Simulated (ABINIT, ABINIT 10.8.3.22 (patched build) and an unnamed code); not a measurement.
**Excitons of NbAgO3 (Pm-3m): kernels and approximations**

Aim: the absorption spectrum of NbAgO3 (Pm-3m) with electron-hole interaction, and what each part of the kernel does.

Program: ABINIT 10.8.3.22 (patched build) and the unnamed code. Level of theory: LDA and many-body steps on it, plane waves. Results are calculated unless marked as measured.

### 1. The structure

It takes space group Pm-3m (No. 221, cubic). The conventional cell has a = 4.024 Å, b = 4.024 Å, c = 4.024 Å, α = 90.00°, β = 90.00°, γ = 90.00°. Nearest to Nb lie 6 O at 2.01 Å. Nearest to Ag lie 12 O at 2.85 Å. Nearest to O lie 2 Nb at 2.01 Å. Farther neighbours and most contacts between anions are not listed.

The cell and positions are those that the Materials Project relaxed with its own functionals (PBE, PBE+U or r2SCAN), kept fixed.

### 2. Empty states on the mesh, 2×2×2 mesh, 60 bands

This step: ABINIT 10.8.3.22 (patched build); DFT, LDA, plane waves, norm-conserving pseudopotentials.

The sums over transitions need many empty states on a uniform mesh; this step solves for them.

The input, run.abi:

```
acell 3*1.0 Angstrom
rprim 
  4.023986000000 0.000000000000 0.000000000000
  0.000000000000 4.023986000000 0.000000000000
  0.000000000000 0.000000000000 4.023986000000
ntypat 3
znucl 41 47 8
natom 5
typat 1 2 3 3 3
xred 
  0.000000000000 0.000000000000 0.000000000000
  0.500000000000 0.500000000000 0.500000000000
  0.500000000000 0.000000000000 0.000000000000
  0.000000000000 0.500000000000 0.000000000000
  0.000000000000 0.000000000000 0.500000000000
pp_dirpath "pseudos"
pseudos "Nb.upf, Ag.upf, O.upf"
ecut 39
ngkpt 2 2 2
nshiftk 1
shiftk 0 0 0
kptopt 1
chksymbreak 0
iscf -2
irdden 1
istwfk *1
nband 60
nbdbuf 4
tolwfr 1e-09
nstep 60
prtvol 0
indata_prefix "in"
outdata_prefix "out"
tmpdata_prefix "tmp"
```

On the command line:

```sh
$ abinit run.abi > log
```

Numbers of over 12 decimals in the logs are rounded to 6 here.

What it wrote:

```text
.Version 10.8.3.22 of ABINIT. v10.8.2 released Aug 2026.

 Symmetries : space group Pm -3 m (#221); Bravais cP (primitive cubic)
[... echo of the input left out ...]
== DATASET  1 ==================================================================
-   mpi_nproc: 1, omp_nthreads: -1 (-1 if OMP is not activated)

--- !DatasetInfo
iteration_state: {dtset: 1, }
dimensions: {natom: 5, nkpt: 4, mband: 60, nsppol: 1, nspinor: 1, nspden: 1, mpw: 5137, }
cutoff_energies: {ecut:  39.0, pawecutdg:  -1.0, }
[...]
0.94351    0.96963    0.96963    0.96963    1.01035    1.01035    1.01035    1.07929
   1.16266    1.16266    1.16266    1.33076    1.33076    1.33076    1.38421    1.38421
   1.40846    1.40846    1.40846    1.52022
 prteigrs : prtvol=0 or 1, do not print more k-points.

== END DATASET(S) ==============================================================
================================================================================

 -outvars: echo values of variables after computation  --------
            nband          60
             nkpt           4
          spgroup         221
 [... the other variables as echoed above ...]

 Calculation completed.
```

Wall time 33 s (1 MPI rank of Arm Neoverse V1, shared host); peak memory 0.08 GiB.

This step gave:

* gap: 1.309 eV
* k of the valence top: 0.5, 0.5, 0
* k of the conduction bottom: 0.5, 0, 0
* least direct gap: 1.513 eV
* k points computed: 4
* lowest point of the top converged band, above the valence top: 30.48 eV

On this mesh the gap is 1.309 eV.

The density comes from a self-consistent run that is not shown.

### 3. Screening, 2×2×2 mesh, 56 bands, screening to 98 eV

The RPA dielectric matrix is built and inverted for each q.

This step: RPA screening on LDA, plane waves, norm-conserving pseudopotentials.

run.abi: that of step 2 with these lines changed.

```diff
@@ -23,10 +23,11 @@
 chksymbreak 0
-iscf -2
-irdden 1
 istwfk *1
-nband 60
-nbdbuf 4
-tolwfr 1e-09
-nstep 60
-prtvol 0
+occopt 1
+irdwfk 1
+optdriver 3
+nband 56
+ecuteps 3.6
+inclvkb 2
+awtr 1
+symchi 1
 indata_prefix "in"
```

On the command line:

```sh
$ abinit run.abi > log
```

What it wrote:

```text
.Version 10.8.3.22 of ABINIT. v10.8.2 released Aug 2026.

 Symmetries : space group Pm -3 m (#221); Bravais cP (primitive cubic)
[... echo of the input left out ...]
== DATASET  1 ==================================================================
-   mpi_nproc: 1, omp_nthreads: -1 (-1 if OMP is not activated)

--- !DatasetInfo
iteration_state: {dtset: 1, }
dimensions: {natom: 5, nkpt: 4, mband: 56, nsppol: 1, nspinor: 1, nspden: 1, mpw: 5137, }
cutoff_energies: {ecut:  39.0, pawecutdg:  -1.0, }
[...]
--------------------------------------------------------------------------------
[... chi0 elements left out ...]
 For q-point:  0.000010 0.000020 0.000030
  dielectric constant =  18.3683
  dielectric constant without local fields =  19.1737

  Average fulfillment of the sum rule on Im[epsilon] for q-point    1 :     27.37  [%]
[... wings left out ...]
  q-point number  2        q = ( 0.500000, 0.000000, 0.000000) [r.l.u.]
--------------------------------------------------------------------------------
[... chi0 elements left out ...]
  Average fulfillment of the sum rule on Im[epsilon] for q-point    2 :     37.51  [%]

 [... 2 further q-points ...]
```

It took 18 s on 1 MPI rank; peak memory 0.24 GiB.

This step gave:

```yaml
eps_infinity_with_local_fields_on_this_mesh_along_the_program_s_q_direction: 18.37
the_same_without_local_fields: 19.17
plasma_frequency: 32.53 eV
plane_waves_in_the_screening_matrix: 147
```

Local fields lower ε∞ by 4 %. On a Γ-centred mesh this coarse the value itself is usually too large, while a short band sum pulls it down.

### 4. Self-energy, 2×2×2 mesh, 56 bands, screening to 98 eV

The self-energy is evaluated for the states that the input lists, and the levels follow from it, in one-shot runs by the linearised quasiparticle equation.

This step: G0W0 on LDA, plane waves, norm-conserving pseudopotentials.

run.abi: that of step 3 with these lines changed.

```diff
@@ -26,8 +26,19 @@
 irdwfk 1
-optdriver 3
+optdriver 4
 nband 56
+gwcalctyp 0
+ecutsigx 39
+symsigma 1
+nkptgw 3
+kptgw 
+  0.5000000000 0.5000000000 0.0000000000
+  0.5000000000 0.0000000000 0.0000000000
+  0.0000000000 0.0000000000 0.0000000000
+bdgw 
+  23 27
+  24 28
+  23 28
 ecuteps 3.6
-inclvkb 2
-awtr 1
-symchi 1
+irdscr 1
+ppmodel 1
 indata_prefix "in"
```

On the command line:

```sh
$ abinit run.abi > log
```

What it wrote:

```text
.Version 10.8.3.22 of ABINIT. v10.8.2 released Aug 2026.

 Symmetries : space group Pm -3 m (#221); Bravais cP (primitive cubic)
[... echo of the input left out ...]
== DATASET  1 ==================================================================
-   mpi_nproc: 1, omp_nthreads: -1 (-1 if OMP is not activated)

--- !DatasetInfo
iteration_state: {dtset: 1, }
dimensions: {natom: 5, nkpt: 4, mband: 56, nsppol: 1, nspinor: 1, nspden: 1, mpw: 5137, }
cutoff_energies: {ecut:  39.0, pawecutdg:  -1.0, }
[...]
Band     E0 <VxcDFT>   SigX SigC(E0)      Z dSigC/dE  Sig(E)    E-E0       E
[...]
27   7.287 -16.852 -10.956  -3.846   0.805  -0.241 -15.200   1.652   8.939
       28   7.287 -16.852 -10.956  -3.846   0.805  -0.241 -15.200   1.652   8.939

== END DATASET(S) ==============================================================
================================================================================

 -outvars: echo values of variables after computation  --------
           etotal      0.0000000000E+00
            nband          56
             nkpt           4
          spgroup         221
 [... the other variables as echoed above ...]

 Calculation completed.
```

Elapsed: 11 s, on 1 MPI rank; peak memory 0.28 GiB.

This step gave:

```
G0W0 gap on the points computed              : 2.541 eV
starting gap on the mesh                     : 1.309 eV
k of the valence top                         : 0.5, 0.5, 0
k of the conduction bottom                   : 0.5, 0, 0
least direct G0W0 gap on the computed points : 3.075 eV
```

The gap on the mesh goes from 1.31 eV to 2.54 eV, a correction of +1.23 eV.

The gap opens by 1.232 eV; the next steps shift the empty bands rigidly by 1.232 eV. The least direct G0W0 gap is 3.075 eV, so this shift leaves the direct transitions −0.33 eV off.

### 5. Excitons

Light makes an electron and a hole together. The Bethe-Salpeter equation adds their screened attraction and their exchange, in a window of bands around the gap.

This step: Bethe-Salpeter equation on LDA with a scissors shift, plane waves, norm-conserving pseudopotentials.

run.abi: that of step 4 with these lines changed.

```diff
@@ -26,19 +26,17 @@
 irdwfk 1
-optdriver 4
-nband 56
-gwcalctyp 0
-ecutsigx 39
-symsigma 1
-nkptgw 3
-kptgw 
-  0.5000000000 0.5000000000 0.0000000000
-  0.5000000000 0.0000000000 0.0000000000
-  0.0000000000 0.0000000000 0.0000000000
-bdgw 
-  23 27
-  24 28
-  23 28
+optdriver 99
+bs_calctype 1
+mbpt_sciss 1.232 eV
+bs_loband 12
+nband 31
+bs_exchange_term 1
+bs_coulomb_term 11
+bs_coupling 0
+bs_algorithm 1
+bs_freq_mesh 0 9 0.05 eV
+zcut 0.15 eV
 ecuteps 3.6
+ecutwfn 19.5
+inclvkb 2
 irdscr 1
-ppmodel 1
 indata_prefix "in"
```

On the command line:

```sh
$ abinit run.abi > log
```

What it wrote:

```text
.Version 10.8.3.22 of ABINIT. v10.8.2 released Aug 2026.

 Symmetries : space group Pm -3 m (#221); Bravais cP (primitive cubic)
[... echo of the input left out ...]
== DATASET  1 ==================================================================
-   mpi_nproc: 1, omp_nthreads: -1 (-1 if OMP is not activated)

--- !DatasetInfo
iteration_state: {dtset: 1, }
dimensions: {natom: 5, nkpt: 4, mband: 31, nsppol: 1, nspinor: 1, nspden: 1, mpw: 1856, }
cutoff_energies: {ecut:  19.5, pawecutdg:  -1.0, }
electrons: {nelect:   5.00000000E+01, charge:   0.00000000E+00, occopt:   1.00000000E+00, tsmear:   1.00000000E-02, }

 Exciton: Calculation of dielectric properties by solving the Bethe-Salpeter equation
 in frequency domain and reciprocal space on a transitions basis set.
 Based on a program developed by L. Reining, V. Olevano, F. Sottile,
 S. Albrecht, and G. Onida. Incorporated in ABINIT by M. Giantomassi.

.Using double precision arithmetic ; gwpc =  8

[... cell and pseudopotentials left out ...]
--------------------------------------------------------------------------------

 ==== K-mesh for the wavefunctions ====
 Number of points in the irreducible wedge :     4
[... list of points left out ...]
 Together with 48 symmetry operations and time-reversal symmetry
 yields     8 points in the full Brillouin Zone.

 ==== Q-mesh for the screening function ====
 Number of points in the irreducible wedge :     4
[... list of points left out ...]
 Together with 48 symmetry operations and time-reversal symmetry
 yields     8 points in the full Brillouin Zone.

 vcoul_init : cutoff-mode = AUXILIARY_FUNCTION
 q-points for optical limit:   1
     1)      0.000010    0.000020    0.000030
 setmesh: FFT mesh size selected  =    24x   24x   24
          total number of points  =        13824

 ==== Fundamental parameters for the solution of the Bethe-Salpeter equation: ====
 Algorithm: Direct diagonalization.
 Dimension of the v, W matrices,  npweps  = 147
 Cutoff for the wavefunctions,    npwwfn  = 1839
 Number of k-points in the IBZ,   nkibz   = 4
 Highest empty band included,     nband   = 31
 === Spin UP ===
 Number of resonant transitions          672
 Lowest occupied state                   12
 Highest occupied state                  25
 Lowest unoccupied state                 26
 Highest unoccupied state                31
 Minimum frequency [eV]           Emin    =   0.00
 Maximum frequency [eV]           Emax    =   9.00
 Frequency step [eV]              dE      =   0.05
 Lorentzian broadening [eV]       eta     =   0.15
 RPA L0 with KS energies and KS wavefunctions
 Scissors operator energy [eV] =          1.23
 Local fields effects (v term) included
 Excitonic effects (W term) included
 Full W_GG' included
 W is read from an external SCR file
 Resonant-only calculation (Hermitian case)

 Calculating epsilon_Macro(q-->0,w), along the following directions:
 q = (  1.210251  0.000000  0.000000) [r.l.u.]
 q = (  0.000000  1.210251  0.000000) [r.l.u.]
 q = (  0.000000  0.000000  1.210251) [r.l.u.]
 q = (  1.210251  0.000000  0.000000) [r.l.u.]
 q = (  0.000000  1.210251  0.000000) [r.l.u.]
 q = (  0.000000  0.000000  1.210251) [r.l.u.]
 Number of electrons calculated from density =   49.9535; Expected =   50.0000
 average of density, n =  0.113606
 r_s =    1.2809
 omega_plasma =   32.5129 [eV]

. Writing resonant excitonic Hamiltonian on file out_BSR; file size=   0.00 [Gb].
 Direct diagonalization of the resonant excitonic Hamiltonian, Matrix size= 672
. Using LAPACK sequential version.
 Excitonic eigenvalues in eV up to n=   32
   2.48394   2.48606   2.48608   2.49906   2.49912   2.50134   2.54580   2.54580
   2.56331   3.36786   3.36793   3.36828   3.40112   3.40135   3.40140   3.50646
   3.50647   3.51394   3.64112   3.64129   3.64137   3.73698   3.73698   3.75011
   3.75012   3.75090   3.75100   3.75101   3.75139   3.76552   3.76573   3.76576

 First excitonic eigenvalue=    2.48 [eV]
 Last  excitonic eigenvalue=   16.47 [eV]

 GW  direct gap       2.75  0.00 [eV]
 EXC direct gap       2.48  0.00 [eV]
 EXC binding energy   0.26  0.00 [eV]

 Excitonic eigenvalues up to the GW energy gap [eV]
  1 (  2.48  0.00)
  2 (  2.49  0.00)
  3 (  2.49  0.00)
  4 (  2.50  0.00)
  5 (  2.50  0.00)
  6 (  2.50  0.00)
  7 (  2.55  0.00)
  8 (  2.55  0.00)
  9 (  2.56  0.00)

 Macroscopic dielectric function:
 omega [eV] <KS_RPA_nlf>  <GW_RPA_nlf>  <BSE>
   0.0000  17.9811   0.0000  12.2418   0.0000  13.9762   0.0000
   0.0500  17.9911   0.0623  12.2439   0.0129  13.9795   0.0196
   0.1000  18.0213   0.1253  12.2503   0.0259  13.9892   0.0392
   0.1500  18.0720   0.1897  12.2610   0.0389  14.0053   0.0591
   0.2000  18.1437   0.2563  12.2760   0.0521  14.0281   0.0791
   0.2500  18.2371   0.3257  12.2954   0.0654  14.0575   0.0995
   0.3000  18.3534   0.3991  12.3192   0.0790  14.0936   0.1203
   0.3500  18.4937   0.4773  12.3476   0.0928  14.1367   0.1416
   0.4000  18.6597   0.5616  12.3805   0.1069  14.1868   0.1635
   0.4500  18.8534   0.6534  12.4182   0.1214  14.2443   0.1860

 Writing KS-RPA macroscopic dielectric function without local fields to file: out_RPA_NLF_MDF
 Writing GW-RPA macroscopic dielectric function without local fields to file: out_GW_NLF_MDF
 Writing EXC Macroscopic dielectric function to file: out_EXC_MDF

== END DATASET(S) ==============================================================
================================================================================

 -outvars: echo values of variables after computation  --------
           etotal      0.0000000000E+00
            nband          31
             nkpt           4
          spgroup         221
 [... the other variables as echoed above ...]

 Calculation completed.
```

Elapsed: 42 s, on 1 MPI rank; peak memory 0.11 GiB.

This step gave:

```
direct gap of the transition levels                            : 2.746 eV
transitions in the window                                      : 672
first strong exciton (over a fiftieth of the strongest listed) : 2.499 eV
lowest state                                                   : 2.484 eV
binding of the lowest state below the direct gap               : 0.2620 eV
Coulomb term of one mesh cell                                  : 0.2766 eV
```

The binding is 0.95 times the screened Coulomb term of one mesh cell (0.28 eV), so it is not shown settled.

The lowest state lies at 2.484 eV, 0.262 eV under the direct gap.

Lines within 3 meV are set at the lowest of them, and the highest group, which the list may cut short, is left out. Lines of the exciton spectrum (strongest = 100):

| position (eV) | lines merged | oscillator strength, relative |
| --- | --- | --- |
| 2.484 | 3 | 0.7 |
| 2.499 | 3 | 100 |
| 2.546 | 2 | 0.0 |
| 2.563 | 1 | 0.0 |
| 3.368 | 3 | 0.0 |
| 3.401 | 3 | 32 |

The ε₂ has structure finer than the step of the table below, so its rows give means over 0.25 eV, whole bins alone (the curve runs from 0 to 9 eV). Peaks (eV: height): BSE 2.500: 50.7, 3.650: 25.5, 5.250: 14.7, 6.700: 32.7; no electron-hole interaction 2.750: 39.7, 4.000: 32.4, 5.600: 15.2, 7.350: 21.1; Kohn-Sham, no shift 1.500: 39.3, 2.750: 32.3, 4.400: 15.2, 6.100: 20.9, 8.150: 16.5.

Mean over the three Cartesian directions of q; broadening 0.15 eV; transition window only. Limits: finite bands, cutoff and mesh; d shell near the gap, gap tends to lie low; no spin-orbit coupling; coarse k mesh; exciton not shown settled in the k mesh. ε₂ against photon energy; means over each step:

| photon energy (eV) | BSE | no electron-hole interaction | Kohn-Sham, no shift |
| --- | --- | --- | --- |
| 0.25 | 0.100 | 0.0657 | 0.331 |
| 0.50 | 0.211 | 0.137 | 0.769 |
| 0.75 | 0.346 | 0.220 | 1.54 |
| 1.00 | 0.528 | 0.326 | 3.45 |
| 1.25 | 0.803 | 0.472 | 11.3 |
| 1.50 | 1.27 | 0.692 | 32.4 |
| 1.75 | 2.22 | 1.07 | 14.0 |
| 2.00 | 4.74 | 1.83 | 5.93 |
| 2.25 | 15.7 | 3.86 | 7.77 |
| 2.50 | 41.6 | 12.7 | 22.8 |
| 2.75 | 16.6 | 32.6 | 30.4 |
| 3.00 | 7.72 | 12.8 | 12.8 |
| 3.25 | 13.4 | 5.91 | 4.31 |
| 3.50 | 22.8 | 8.34 | 2.63 |
| 3.75 | 21.4 | 24.2 | 2.91 |
| 4.00 | 8.15 | 29.8 | 5.69 |
| 4.25 | 3.33 | 11.7 | 10.3 |
| 4.50 | 2.41 | 4.13 | 10.3 |
| 4.75 | 3.09 | 2.63 | 3.30 |
| 5.00 | 7.26 | 3.07 | 2.18 |
| 5.25 | 12.9 | 5.93 | 2.31 |
| 5.50 | 7.34 | 10.9 | 2.43 |
| 5.75 | 3.43 | 9.65 | 4.86 |
| 6.00 | 3.98 | 3.13 | 15.2 |
| 6.25 | 6.38 | 2.21 | 17.7 |
| 6.50 | 13.4 | 2.32 | 17.2 |
| 6.75 | 27.3 | 2.52 | 8.12 |
| 7.00 | 13.6 | 5.27 | 4.23 |
| 7.25 | 9.02 | 16.1 | 4.18 |
| 7.50 | 5.68 | 17.5 | 5.88 |
| 7.75 | 4.11 | 16.8 | 7.10 |
| 8.00 | 2.89 | 7.69 | 13.3 |
| 8.25 | 4.44 | 4.10 | 11.5 |
| 8.50 | 6.12 | 4.35 | 4.17 |
| 8.75 | 5.48 | 5.87 | 2.22 |

(Part 1 of 3 ends here.)

[Paths, hosts, dates, memory and timing lines, banners, echoed tables and standing remarks are left out of the program output.]

[Logs are printed without paths, hosts, clocks, repeated set-up lines and the standing remarks that a program may print on its own settings, such as how far it seeks lower states.]

[Runs of the session that timed out or met a known fault of the program may be left out.]

[Hosts, paths, dates, database ids (printed as entryN), source tags and the programs' standing remarks are cut or masked in the printed files.]

[G0W0 gaps are taken among the corrected bands and points alone; a level outside them can change the order at an edge.]

[Where the unnamed code stands beside ABINIT at settings called matched, ABINIT's density can come from a denser mesh and the files from another edition; pairs whose starting gaps differed by over 0.03 eV were left out, so agreement reads better than it is.]
